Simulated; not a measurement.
# Simulated XPS, UPS and emission spectra of SnI2O6F2, part 2 of 4

Aim: the valence spectrum of SnI2O6F2 from He I to hard X-rays, and which orbitals make each feature. Spin–orbit coupling is left out of the bands throughout.

DFT, PBEsol, plane-wave PAW, default files, scalar-relativistic (the session's first sound run).

So far: The structure; The base run.

## (2) The base run (continued)

Table of broadened DOS, unweighted empty DOS by E, zero at the valence-band maximum; read off at these points:

E (eV), broadened DOS, unweighted empty DOS (states/eV/cell) and a bar:
```
    2.750        0.0 
    3.000        0.0 
    3.250        0.1 
    3.500        1.2 ###
    3.750        4.0 #########
    4.000        5.8 ##############
    4.250        5.1 ############
    4.500        6.4 ###############
    4.750        9.4 ######################
    4.959       10.4 #########################
    5.000       10.3 #########################
    5.250        9.4 ######################
    5.500        8.9 #####################
    5.750        9.0 #####################
    6.000        8.2 ####################
    6.250        6.9 ################
    6.500        6.3 ###############
    6.750        4.7 ###########
    7.000        4.1 ##########
    7.250        4.4 ##########
    7.500        4.4 ##########
    7.750        2.7 ######
    8.000        0.7 ##
    8.250        0.1 
    8.500        0.1 
    8.750        0.9 ##
    9.000        3.6 #########
    9.250        6.0 ##############
    9.500        5.0 ############
    9.750        4.7 ###########
   10.000        6.3 ###############
   10.250        7.0 #################
   10.500        8.0 ###################
   10.750        9.9 ########################
   11.000       10.3 #########################
   11.250       10.7 #########################
   11.500       12.2 #############################
   11.750       12.3 #############################
   12.000       12.1 #############################
   12.250       12.6 ##############################
   12.500       12.1 #############################
   12.750       11.0 ##########################
   13.000        9.9 ########################
```

ELF in the ac plane at fractional y = 0.245, with atoms of I and F and O within 0.2 Å of it. It is the smooth field of the valence electrons, not physical close to the nuclei.

Values, 17 rows by 15 columns, each cell a mean:
```
0.27 0.55 0.63 0.57 0.45 0.38 0.37 0.43 0.62 0.72 0.76 0.84 0.69 0.21 0.04
0.64 0.79 0.72 0.71 0.58 0.37 0.32 0.52 0.74 0.55 0.59 0.79 0.57 0.13 0.16
0.79 0.70 0.45 0.68 0.66 0.28 0.21 0.58 0.80 0.72 0.74 0.69 0.32 0.10 0.34
0.78 0.70 0.66 0.81 0.62 0.17 0.12 0.52 0.77 0.78 0.65 0.36 0.14 0.11 0.40
0.67 0.80 0.84 0.78 0.45 0.07 0.07 0.31 0.46 0.40 0.23 0.13 0.11 0.11 0.27
0.35 0.60 0.63 0.46 0.16 0.02 0.02 0.07 0.09 0.09 0.13 0.17 0.16 0.10 0.11
0.07 0.15 0.14 0.06 0.02 0.01 0.01 0.02 0.08 0.26 0.47 0.55 0.47 0.24 0.06
0.01 0.01 0.02 0.03 0.03 0.01 0.01 0.05 0.34 0.67 0.76 0.75 0.75 0.50 0.11
0.02 0.12 0.29 0.36 0.27 0.08 0.02 0.13 0.60 0.79 0.65 0.66 0.79 0.56 0.10
0.18 0.57 0.73 0.73 0.58 0.21 0.02 0.15 0.64 0.81 0.76 0.79 0.76 0.35 0.03
0.59 0.82 0.86 0.84 0.69 0.28 0.04 0.08 0.40 0.69 0.77 0.72 0.46 0.09 0.10
0.78 0.84 0.83 0.82 0.63 0.21 0.10 0.11 0.13 0.24 0.33 0.28 0.10 0.04 0.35
0.79 0.82 0.80 0.73 0.41 0.25 0.41 0.46 0.35 0.19 0.08 0.04 0.01 0.08 0.51
0.69 0.74 0.67 0.44 0.33 0.52 0.62 0.64 0.62 0.45 0.18 0.04 0.01 0.06 0.39
0.36 0.39 0.28 0.26 0.49 0.57 0.43 0.46 0.60 0.46 0.24 0.12 0.05 0.02 0.12
0.05 0.07 0.13 0.33 0.51 0.34 0.39 0.26 0.47 0.39 0.38 0.42 0.27 0.05 0.02
0.04 0.12 0.26 0.38 0.43 0.26 0.25 0.30 0.44 0.57 0.72 0.76 0.60 0.18 0.02
```
Columns run along a (5.4 Å), rows up along c (6.3 Å). Atoms in or near the plane, at fractional coordinates: I at (0.42, 0.05), F at (0.71, 0.47), O at (0.65, 0.89), O at (0.14, 0.82).

Electrostatic potential energy in the ac plane at fractional y = 0.245, with atoms of I and F and O within 0.2 Å of it. With pseudopotentials it is smooth inside the atoms' cores, unlike the true potential.

Values in eV, 17 rows by 15 columns, each cell a mean:
```
 11   9   3  -7 -16 -13 -11 -16 -13 -26 -29 -12   9  11  11
  8 -10 -26 -25 -12 -12 -10  -4 -19 -34 -34 -18   7   9  10
 -3 -31 -35 -30  -4   3   5   6 -15 -31 -27  -6   6   7   8
 -9 -32 -32 -17   6  10  10  10   4  -4  -1   3   2   3   6
  2 -11  -8   6  12  12  12  12  10   8   5   2   0   2   6
  9  10  11  13  13  13  12  12  11   9   5   2   2   4   7
 11  12  13  13  13  13  13  12  11   9   5   1   4   7  10
 12  13  13  13  13  13  13  12  11   3 -20 -27  -9   9  11
 13  13  13  13  13  13  13  12  11 -15 -34 -34 -15  11  13
 13  13  12  12  13  13  13  12  10 -16 -31 -25   1  13  13
 13   6  -4   2  11  12  12  11  10   4  -3   4  12  13  13
 10 -11 -21  -7   9  10   9   8   8   9  10  12  13  13  13
  8 -11 -15   0   8   5   0  -1   1   6   9  11  12  13  13
 11   6   5   7   2  -8 -14 -14 -12  -1   7  10  12  13  13
 12  11   9   3 -10 -12  -2  -4 -16  -7   5  10  12  13  13
 12  11   7  -4 -14   3  13   8 -14  -7   6  10  12  13  13
 12  10   6  -7 -14   5  13  -1 -16  -4   1   8  12  12  12
```
Columns run along a (5.4 Å; values clipped at the 3rd and 97th percentile), rows up along c (6.3 Å). Atoms in or near the plane, at fractional coordinates: I at (0.42, 0.05), F at (0.71, 0.47), O at (0.65, 0.89), O at (0.14, 0.82).

Valence density in the ac plane at fractional y = 0.245, with atoms of I and F and O within 0.2 Å of it. It is the smooth field of the valence electrons, not physical close to the nuclei.

Ten steps, logarithmic in the rise over the least value, from '_' (0 e/Å³) to '@' (16 e/Å³), each cell a mean:
```
..::--====****====****++::..__
::++****==------++####++--....
==####**==::::--++##**==::..::
==####**--....::--====::....::
--++++--..____....::::......::
..::::..__________....::::....
__________________..--==--..__
________________..--****++::__
________________::**%%%%**::__
__..::::..______::**####==..__
..--====::..____::======::____
--++**++::..__..........____..
--++++==::..::::::..________..
::----::::--====--::..______..
......::--**%%##++::..________
____..::++%%@@@@++--::..______
____..--++%%@@%%======--..____
```
Columns run along a (5.4 Å), rows up along c (6.3 Å). Atoms in or near the plane, at fractional coordinates: I at (0.42, 0.05), F at (0.71, 0.47), O at (0.65, 0.89), O at (0.14, 0.82).

The spectra weight each projected shell by its atomic cross section (Dirac–Hartree–Slater) and angular factor, for linear light with the analyser at 0° from the polarisation. Broadening, on top of any smearing of the DOS itself: a Gaussian of 0.45 eV and a Lorentzian of 0.05 eV plus 0.05 times the binding energy (full widths), Fermi edge at 300 K. Curves are cut 10 eV under the photon energy, above any shell that the free atom's threshold puts out of reach, or at the lower edge of the window: 9.3 eV at 21.2 eV, 23.6 eV at 40.8 eV, 23.6 eV at 1486.7 eV and 23.6 eV at 5414.7 eV. Dipole terms alone, which is rough above 3 keV; no background, satellites or final-state effects.

Share of each shell in the spectrum's area (%), by photon energy:

```tsv
shell	21.2 eV	40.8 eV	1486.7 eV	5414.7 eV
F 2s	0.0	1.5	9.9	10.2
F 2p	16.0	21.8	1.4	0.3
I 5s	0.0	0.3	6.3	20.5
I 5p	11.5	1.4	7.1	15.3
O 2s	0.0	7.1	19.0	17.9
O 2p	71.7	60.5	1.8	0.4
Sn 5s	0.0	0.1	1.0	3.1
Sn 5p	0.7	0.1	0.9	1.7
Sn 4d	0.0	7.2	52.3	30.3
```

At this level the gap is 3.52 eV on the path.

## (3) With LDA

This step: DFT, LDA, plane-wave PAW, default files, scalar-relativistic.

The run is repeated with LDA on the same cell, to see how much the levels hang on the functional.

The input, input.yaml:

```yaml
crystal:
  lattice:
    - [5.436, 0.0, 0.0]
    - [0.0, 9.91, 0.0]
    - [-1.6721850919, 0.0, 6.0543173041]
  atoms:
    - { symbol: I, position: [0.80788, 0.52035, 0.63372] }
    - { symbol: I, position: [0.19212, 0.02035, 0.36628] }
    - { symbol: I, position: [0.58269, 0.74455, 0.94551] }
    - { symbol: I, position: [0.41731, 0.24455, 0.05449] }
    - { symbol: Sn, position: [0.19466, 0.62865, 0.28763] }
    - { symbol: Sn, position: [0.80534, 0.12865, 0.71237] }
    - { symbol: F, position: [0.1011, 0.4967, 0.0487] }
    - { symbol: F, position: [0.8989, 0.9967, 0.9513] }
    - { symbol: F, position: [0.2881, 0.7631, 0.5265] }
    - { symbol: F, position: [0.7119, 0.2631, 0.4735] }
    - { symbol: O, position: [0.5238, 0.5695, 0.8787] }
    - { symbol: O, position: [0.4762, 0.0695, 0.1213] }
    - { symbol: O, position: [0.5338, 0.5268, 0.3901] }
    - { symbol: O, position: [0.4662, 0.0268, 0.6099] }
    - { symbol: O, position: [0.3485, 0.7632, 0.1102] }
    - { symbol: O, position: [0.6515, 0.2632, 0.8898] }
    - { symbol: O, position: [0.8614, 0.7376, 0.1822] }
    - { symbol: O, position: [0.1386, 0.2376, 0.8178] }
    - { symbol: O, position: [0.8615, 0.695, 0.7076] }
    - { symbol: O, position: [0.1385, 0.195, 0.2924] }
    - { symbol: O, position: [0.0485, 0.5033, 0.4782] }
    - { symbol: O, position: [0.9515, 0.0033, 0.5218] }
kpoints:
  mp_grid: { grid: [4, 2, 4] }
  band_path:
    path:
      - [0.0, 0.0, 0.0]
      - [0.0, 0.5, 0.0]
      - [0.0, 0.5, 0.5]
      - [0.0, 0.0, 0.5]
      - [0.0, 0.0, 0.0]
      - [-0.5, 0.0, 0.5]
      - [-0.5, 0.5, 0.5]
      - [0.0, 0.5, 0.0]
      - [-0.5, 0.5, 0.0]
      - [-0.5, 0.0, 0.0]
    npoints: 6
scf:
  occupations: { method: fermi_dirac, width: 0.02 }
  n_extra_bands: 40
hamiltonian:
  xc: lda
  pseudopotentials: { kind: paw }
output:
  forces: true
  stress: true
  dos:
    projected:
      site_lists:
        I: [0, 1, 2, 3]
        Sn: [4, 5]
        F: [6, 7, 8, 9]
        O: [10, 11, 12, 13, 14, 15, 16, 17, 18, 19, 20, 21]
    de: 0.05
    e_range: [-36, 12]
    nscf_kmesh: { grid: [8, 4, 6] }
  fatbands: true
```

Started as:

```console
dft run input.yaml --threads 4 --pin off --max-ram 8192MiB --backend cpu --events-out ev --progress --plain --runs-dir out
```

Numbers of over 12 decimals in the logs are rounded to 6 here.

Log:

```text
[...]
Crystal: 22 atoms, lattice volume = 326.151 Å³
Basis set: ecut = 420 eV, 6365 PW (Γ)
Bands: 138, of which v1, the nominal top of the filled ones, is band 98 counted from 1 (97 counted from 0)
Symmetry: 2 space group operations
[...]
k-points: 20 of 32
[...]
SCF iter   1: F=—  HF=-51000.582697 eV  |F-HF|=—  |Δ(HF+E_count)|=         —  Δρ=1.57e-2  dr2=6.40e-1  ethr=1.77e-3  ⟨swp⟩=6.9  Hψ=14209  notcnv=0  defer=475
[...]
SCF iter  10: F=-51000.399910 eV  HF=-51000.399910 eV  |F-HF|=7.44e-9  |Δ(HF+E_count)|=   9.02e-9  Δρ=3.34e-6  dr2=3.40e-8  ethr=5.10e-11  ⟨swp⟩=4.0  Hψ=7560  notcnv=0
SCF 1 converged in 10 iterations: F = -51000.399910 eV  dr2 = 3.40e-8
[...]
NSCF: frozen V_eff on 55 k-points
[...]
SCF converged after 10 iterations
Free energy (F): -51000.399910 eV
[...]
Internal energy: -51000.399910 eV  (E = F + TS)
E sigma→0 (E₀):  -51000.399910 eV
Fermi energy:    6.580799 eV
[...]
--- Forces (eV/Å), atoms counted from 1 ---
  atom   1  I     -0.06641469    -0.53882150     0.68144321
  atom   2  I      0.06641469    -0.53882150    -0.68144321
  atom   3  I      0.01406834     0.32998815    -0.84067285
  atom   4  I     -0.01406834     0.32998815     0.84067285
  atom   5  Sn     0.05882726     0.02183724     0.00768231
  atom   6  Sn    -0.05882726     0.02183724    -0.00768231
  atom   7  F     -0.00728022    -0.17020885    -0.23128825
  atom   8  F      0.00728022    -0.17020885     0.23128825
  atom   9  F      0.06823755     0.16421807     0.15026024
  atom  10  F     -0.06823755     0.16421807    -0.15026024
  atom  11  O      0.05315156    -0.38313741    -0.11579703
  atom  12  O     -0.05315156    -0.38313741     0.11579703
  atom  13  O     -0.31170180     0.20305825    -0.38008985
  atom  14  O      0.31170180     0.20305825     0.38008985
  atom  15  O     -0.12197988    -0.03665100     0.11234226
  atom  16  O      0.12197988    -0.03665100    -0.11234226
  atom  17  O      0.41976620    -0.09215266     0.55727555
  atom  18  O     -0.41976620    -0.09215266    -0.55727555
  atom  19  O     -0.15007814     0.45084398     0.09736160
  atom  20  O      0.15007814     0.45084398    -0.09736160
  atom  21  O      0.10581119     0.05100860    -0.09449025
  atom  22  O     -0.10581119     0.05100860     0.09449025
  max |Σ_I F_I| component: 3.43e-5 eV/Å
--- Stress (GPa, compression-positive) ---
       -1.068203      -0.000000       0.925837
       -0.000000      -0.341653       0.000000
        0.925838       0.000000      -0.859446
  P = ⅓ Tr σ = -0.7564 GPa (-7.564 kbar)
--- Band table (eV; the first three rows and the last of 20) ---
  k-point 0: bands = [... 94 lower, 4.6364, 4.6724, 4.7283, 4.7349, 8.8628, 9.0441, 9.1601, 9.2221, ... 36 higher]
  k-point 1: bands = [... 94 lower, 4.5553, 4.6122, 4.7606, 4.7863, 8.5941, 8.8284, 9.2578, 9.5198, ... 36 higher]
  k-point 2: bands = [... 94 lower, 4.5321, 4.5388, 4.7935, 4.8025, 8.2932, 8.4821, 9.3807, 9.4413, ... 36 higher]
  k-point 19: bands = [... 94 lower, 4.6118, 4.6118, 4.7000, 4.7000, 9.3546, 9.3546, 9.5775, 9.5775, ... 36 higher]
```

It took 4.6 min on 4 threads of Arm Neoverse V2, shared host; peak memory 2.6 GiB.

This step gave:

```yaml
free_energy: -51000.3999 eV
fermi_energy: 6.581 eV
pressure: -0.7564 GPa
gap_on_the_k_mesh: 3.456 eV
share_of_occupied_states_in_no_projected_shell: 0.0099 of the occupied states in the window
gap_on_the_path: 3.456 eV
least_direct_gap_on_the_path: 3.491 eV
```

Electronic bands along the path, in eV, zero at the valence-band maximum; v1 is the highest filled band, c1 the lowest empty one:

```tsv
point	v4	v3	v2	v1	c1	c2	c3	c4
Γ	-0.20	-0.17	-0.11	-0.10	4.03	4.21	4.32	4.38
halfway	-0.20	-0.18	-0.10	-0.10	4.07	4.21	4.33	4.37
Z	-0.20	-0.20	-0.09	-0.09	4.17	4.17	4.35	4.35
halfway	-0.25	-0.25	-0.06	-0.06	3.85	3.85	4.56	4.56
D	-0.28	-0.28	-0.04	-0.04	3.53	3.53	4.57	4.57
halfway	-0.29	-0.29	-0.04	-0.04	3.47	3.60	4.55	4.59
B	-0.30	-0.30	-0.04	-0.04	3.46	3.65	4.54	4.60
halfway	-0.28	-0.23	-0.08	-0.05	3.76	3.99	4.42	4.68
Γ	-0.20	-0.17	-0.11	-0.10	4.03	4.21	4.32	4.38
halfway	-0.36	-0.26	-0.09	0.00	3.98	4.04	4.65	5.07
A	-0.28	-0.17	-0.15	-0.13	4.51	4.59	4.66	4.68
halfway	-0.27	-0.18	-0.15	-0.13	4.52	4.54	4.68	4.76
E	-0.23	-0.23	-0.14	-0.14	4.52	4.52	4.74	4.74
halfway	-0.29	-0.29	-0.05	-0.05	3.98	3.98	4.96	4.96
Z	-0.20	-0.20	-0.09	-0.09	4.17	4.17	4.35	4.35
halfway	-0.23	-0.23	-0.07	-0.07	3.84	3.84	4.74	4.74
C2	-0.24	-0.24	-0.05	-0.05	3.66	3.66	4.57	4.57
halfway	-0.28	-0.22	-0.06	-0.04	3.67	3.68	4.54	4.60
Y2	-0.29	-0.21	-0.07	-0.04	3.68	3.70	4.52	4.62
```

Of the projections kept (I s, I p, Sn s, F p, O s, O p, not projected), the largest for each band there; the rest of the weight can lie on other orbitals:

```tsv
point	v4	v3	v2	v1	c1	c2	c3	c4
Γ	O p 0.93	O p 0.92	O p 0.91	O p 0.88	I p 0.54	I p 0.42	I p 0.30	I p 0.54
Z	O p 0.92	O p 0.92	O p 0.90	O p 0.90	I p 0.50	I p 0.50	I p 0.38	I p 0.38
D	O p 0.83	O p 0.83	O p 0.87	O p 0.87	I p 0.34	I p 0.34	I p 0.50	I p 0.50
B	O p 0.79	O p 0.77	O p 0.92	O p 0.84	I p 0.35	I p 0.33	I p 0.50	I p 0.51
Γ	O p 0.93	O p 0.92	O p 0.91	O p 0.88	I p 0.54	I p 0.42	I p 0.30	I p 0.54
A	O p 0.84	O p 0.93	O p 0.90	O p 0.83	I p 0.37	I p 0.31	I p 0.49	I p 0.56
```

Maxima picked by a test of local sharpness, so broad peaks and shoulders can be missing; peaks within 0.45 eV of a curve's cut are left out. Valence peaks, by row, the first 40 of 45 rows:

```tsv
photon energy (eV)	binding energy (eV)	height (% of the maximum within 13 eV)	main shell	its share (%)
21.2	7.196	8.985	O 2p	66.21
21.2	5.646	30.1	O 2p	67.4
21.2	4.746	30.54	O 2p	61.07
21.2	4.046	34.15	O 2p	48.2
21.2	2.496	57.42	F 2p	54.43
21.2	1.196	87.29	O 2p	84.24
21.2	0.4464	100	O 2p	94.78
60	19.55	158.3	Sn 4d	96.04
60	16.85	27.49	Sn 4d	51.94
60	10.85	7.347	O 2p	39.94
60	7.196	9.409	O 2p	62.68
60	5.646	25.46	O 2p	78.39
60	3.996	38.68	F 2p	51.46
60	2.446	76.21	F 2p	65.85
60	1.246	93.33	O 2p	76.61
60	0.4464	100	O 2p	93.13
150	20.9	23.75	F 2s	65.17
150	19.55	30.98	Sn 4d	39.02
150	16.8	41.96	O 2s	89.35
150	10.85	13.23	O 2s	55.65
150	7.196	11.18	O 2p	51.51
150	5.646	28.56	O 2p	68.27
150	3.996	46.93	F 2p	54.54
150	2.446	90.11	F 2p	71.6
150	1.396	97.9	O 2p	68.15
150	0.4464	100	O 2p	90.99
1487	19.55	1036	Sn 4d	88.34
1487	16.85	302.7	O 2s	57.38
1487	10.85	99.2	I 5s	46.4
1487	7.196	42	I 5p	28.44
1487	5.646	95.32	I 5p	58.78
1487	4.796	100	I 5p	50.78
1487	4.096	95.63	I 5p	41.85
1487	2.496	79.59	F 2p	47.36
1487	1.146	85.77	O 2p	38.8
1487	0.3464	81.21	O 2p	50.85
5950	19.55	360.5	Sn 4d	74.22
5950	16.85	137.5	O 2s	52.94
5950	10.85	100	I 5s	72.52
5950	7.196	41.41	Sn 5s	42.92
```

Spectra as before, but with a recipe of its own (widths, and in some runs the light), which changes peak heights and what is resolved: Gaussian 0.35 eV, Lorentzian 0.05 eV plus 0.05 times the binding energy, linear light, analyser at 54.7°, Fermi edge at 300 K; some photon energies differ too.

Side by side:

```tsv
quantity	this run	base run	difference
gap on the path (eV)	3.4557	3.5154	-0.0597
least direct gap on the path (eV)	3.4907	3.5489	-0.0582
gap on the k-mesh (eV)	3.4557	3.5154	-0.0597
```

One result that differs is the gap on the k-mesh, 3.46 eV against 3.52 eV.

At this level the gap is 3.46 eV on the path.

(Part 2 of 4 ends here.)

[Logs are printed without paths, hosts, clocks, repeated set-up lines and the standing remarks that a program may print on its own settings, such as how far it seeks lower states.]

[Hosts, paths, dates, database ids (printed as entryN), source tags and the programs' standing remarks are cut or masked in the printed files.]

[Maps of the electrostatic potential energy from the program leave out the sawtooth potential of an applied field or a dipole correction, so their vacuum need not be flat; work functions include it.]

[Peak lists hold at most the 14 tallest peaks of each spectrum; further lines can be left out.]
